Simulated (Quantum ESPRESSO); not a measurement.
# CaF2 (Fluorite): the LO frequency by hand

Wanted: the LO mode of CaF2 (Fluorite) from the TO mode and the field response.

Program: Quantum ESPRESSO 7.5. Level of theory: DFT LDA, scalar-relativistic, plane waves, GBRV ultrasoft pseudopotentials. Results are calculated unless marked as measured.

**1. The relaxed structure**

Symmetry: Fm-3m, No. 225, cubic system. The conventional cell has a = 5.326 Å, b = 5.326 Å, c = 5.326 Å, α = 90.00°, β = 90.00°, γ = 90.00°. Nearest to Ca lie 8 F at 2.31 Å. F has 4 Ca at 2.31 Å nearest. Farther neighbours and most contacts between anions are not listed.

This is the cell after its relaxation at this level of theory, not the database cell from which that began.

**2. What the response run gave**

A linear-response run on the relaxed cell, with the response to an electric field; only its zone-centre results are used. Cutoff 55 Ry, k mesh 8×8×8.

The program printed:

```text
[banners, grids, parts of the stress and lines that vanish by symmetry left out]
Program PHONON v.7.5
     Reading xml data from directory:

[...]
Exchange-correlation= PZ
                           (   1   1   0   0   0   0   0)
[...]
kinetic-energy cut-off    =      55.0000  Ry
     charge density cut-off    =     440.0000  Ry
     convergence threshold     =      1.0E-18
[...]
Exchange-correlation= PZ
                           (   1   1   0   0   0   0   0)
[...]
q = (   0.0000000   0.0000000   0.0000000 )
     49 Sym.Ops. (with q -> -q+G )
     G cutoff = 1129.0428  (  39693 G-vectors)     FFT grid: ( 48, 48, 48)
     G cutoff =  564.5214  (  14163 G-vectors)  smooth grid: ( 36, 36, 36)
     number of k points=    29
[...]
Mode symmetry, O_h (m-3m)  point group:
[...]
Dielectric constant
[...]
End of electric fields calculation
          Dielectric constant in cartesian axis
          (       2.362699283      -0.000000000      -0.000000000 )
          (      -0.000000000       2.362699283      -0.000000000 )
          (      -0.000000000      -0.000000000       2.362699283 )
          Effective charges (d Force / dE) in cartesian axis without acoustic sum rule applied (asr)
           atom    1  Ca    Mean Z*:        2.37729
      Ex  (        2.37729       -0.00000       -0.00000 )
      Ey  (       -0.00000        2.37729        0.00000 )
      Ez  (       -0.00000        0.00000        2.37729 )
           atom    2  F     Mean Z*:       -1.18679
      Ex  (       -1.18679       -0.00000       -0.00000 )
      Ey  (       -0.00000       -1.18679        0.00000 )
      Ez  (       -0.00000        0.00000       -1.18679 )
           atom    3  F     Mean Z*:       -1.18679
      Ex  (       -1.18679       -0.00000       -0.00000 )
      Ey  (        0.00000       -1.18679        0.00000 )
      Ez  (       -0.00000        0.00000       -1.18679 )
          Effective charges Sum: Mean:        0.00371
[...]
Effective charges (d Force / dE) in cartesian axis with asr applied:
           atom    1  Ca    Mean Z*:        2.37605
[...]
atom    2  F     Mean Z*:       -1.18803
[...]
atom    3  F     Mean Z*:       -1.18803
[...]
Representation #   1 modes #   1   2   3
[...]
End of self-consistent calculation
     Convergence has been achieved
     Representation #   2 modes #   4   5   6
[...]
End of self-consistent calculation
     Convergence has been achieved
     Representation #   3 modes #   7   8   9
[...]
End of self-consistent calculation
     Convergence has been achieved
[...]
Dielectric constant in cartesian axis
          (       2.362699283      -0.000000000      -0.000000000 )
          (      -0.000000000       2.362699283      -0.000000000 )
          (      -0.000000000      -0.000000000       2.362699283 )
          Effective charges (d Force / dE) in cartesian axis without acoustic sum rule applied (asr)
           atom    1  Ca    Mean Z*:        2.37729
      Ex  (        2.37729       -0.00000       -0.00000 )
      Ey  (       -0.00000        2.37729        0.00000 )
      Ez  (       -0.00000        0.00000        2.37729 )
           atom    2  F     Mean Z*:       -1.18679
      Ex  (       -1.18679       -0.00000       -0.00000 )
      Ey  (       -0.00000       -1.18679        0.00000 )
      Ez  (       -0.00000        0.00000       -1.18679 )
           atom    3  F     Mean Z*:       -1.18679
      Ex  (       -1.18679       -0.00000       -0.00000 )
      Ey  (        0.00000       -1.18679        0.00000 )
      Ez  (       -0.00000        0.00000       -1.18679 )
          Effective charges Sum: Mean:        0.00371
[...]
Effective charges (d Force / dE) in cartesian axis with asr applied:
           atom    1  Ca    Mean Z*:        2.37605
[...]
atom    2  F     Mean Z*:       -1.18803
[...]
atom    3  F     Mean Z*:       -1.18803
[...]
q = (    0.000000000   0.000000000   0.000000000 )
[...]
freq (    1) =      -0.279226 [THz] =      -9.313978 [cm-1]
     freq (    2) =      -0.279226 [THz] =      -9.313978 [cm-1]
     freq (    3) =      -0.279226 [THz] =      -9.313978 [cm-1]
     freq (    4) =       8.349272 [THz] =     278.501735 [cm-1]
     freq (    5) =       8.349272 [THz] =     278.501735 [cm-1]
     freq (    6) =       8.349272 [THz] =     278.501735 [cm-1]
     freq (    7) =      10.161457 [THz] =     338.949730 [cm-1]
     freq (    8) =      10.161457 [THz] =     338.949730 [cm-1]
     freq (    9) =      10.161457 [THz] =     338.949730 [cm-1]
[...]
Mode symmetry, O_h (m-3m)  point group:
     freq (   1-   3) =         -9.3  [cm-1]   --> T_1u G_15  G_4- I
     freq (   4-   6) =        278.5  [cm-1]   --> T_1u G_15  G_4- I
     freq (   7-   9) =        338.9  [cm-1]   --> T_2g G_25' G_5+ R

   JOB DONE.
```

```
                       quantity   value
             cell volume Ω (Å³)  37.772
                 mass of Ca (u)  40.078
                  mass of F (u)  18.998
     Born charge of Ca, raw (e)   2.377
      Born charge of F, raw (e)  -1.187
                             ε∞   2.363
ω(TO) after the sum rule (cm⁻¹)   278.7
```

**3. The calculation**

The charges must sum to zero over the cell; taking off their mean, 0.001 e, leaves Z* = 2.376 e on Ca. In the polar mode Ca moves against the two F, so the reduced mass is μ = 40.08 × 38.00 / 78.07 = 19.505 u.

A longitudinal wave builds up a field that adds to the restoring force: ω(LO)² = ω(TO)² + 4π Z*² / (μ Ω ε∞), in Hartree atomic units. With μ = 35555 electron masses and Ω = 254.90 bohr³ the second term is 3.3132e-06 Ha², or 159595 cm⁻² (1 Ha = 219474.6 cm⁻¹).

So ω(LO) = √(77651 + 159595) = 487.1 cm⁻¹, and by the Lyddane-Sachs-Teller relation ε₀ = ε∞ (ω(LO)/ω(TO))² = 7.22.

**4. Check against the program**

The analysis program adds the same non-analytic term to the full matrix, here for q along (1 0 0).

The program printed:

```text
[banners, grids, parts of the stress and lines that vanish by symmetry left out]
[banner, memory and clock lines left out]
Program DYNMAT v.7.5

     Reading Dynamical Matrix from file g.dyn
     ...Force constants read
     ...epsilon and Z* read

     Polarizability (A^3 units)
     multiply by 0.687648 for Clausius-Mossotti correction
         4.095999   -0.000000   -0.000000
        -0.000000    4.095999   -0.000000
        -0.000000   -0.000000    4.095999

     IR activities are in (D/A)^2/amu units

# mode   [cm-1]    [THz]      IR
    1     -0.00   -0.0000    0.0000
    2     -0.00   -0.0000    0.0000
[...]
8    339.07   10.1650    0.0000
    9    487.08   14.6021    6.6779

[end of the log left out, with the tail of the file of modes that dynmat.x writes under the same name]
```

ε₀ comes from the program's run without a direction of q.

```
    quantity  by hand  program
ω(LO) (cm⁻¹)    487.1    487.1
          ε₀     7.22     7.22
```

**5. Summary of results**

| Property | Result |
| --- | --- |
| TO mode | 278.7 cm⁻¹ |
| LO mode | 487.1 cm⁻¹ |
| static dielectric constant | 7.219 |

What this shows: The LO mode of CaF2 (Fluorite) lies at 487 cm⁻¹, 208 cm⁻¹ above the TO mode; the formula meets the program within 0.1 cm⁻¹, as it must for a cubic crystal with one polar mode. ω(LO)² − ω(TO)² goes with Z*²/ε∞: an error of 5 % in ε∞ would move the LO mode by 7.9 cm⁻¹, and semilocal functionals tend to overestimate ε∞. These are harmonic values at zero temperature, at the volume of this functional, for the structure held cubic; stability elsewhere in the zone is no part of this calculation.

Measured cost of this study's runs, whether or not they are used above (LDA, CaF2, 3 atoms, k-mesh 8×8×8, cutoff 55 Ry), on shared hosts:

| program | run | hardware | runs | wall time |
| --- | --- | --- | --- | --- |
| Quantum ESPRESSO's pw.x | SCF | 4 MPI ranks of Intel Xeon Platinum 8488C (Sapphire Rapids) | 1 | 11 s |
| Quantum ESPRESSO's ph.x | phonons by linear response | 4 MPI ranks of Intel Xeon Platinum 8488C (Sapphire Rapids) | 1 | 100 s |
| Quantum ESPRESSO's dynmat.x | zone-centre modes, IR and Raman | 1 thread of Intel Xeon Platinum 8488C (Sapphire Rapids) | 2 | 1.5 to 1.7 s each |

Each time is that of one step. Some steps read the files of earlier runs, which need not all be listed here.

[Host names and launcher messages were left out of these logs when they were recorded.]

[Logs are printed without paths, hosts, clocks, repeated set-up lines and the standing remarks that a program may print on its own settings, such as how far it seeks lower states.]

[Hosts, paths, dates, database ids (printed as entryN), source tags and the programs' standing remarks are cut or masked in the printed files.]
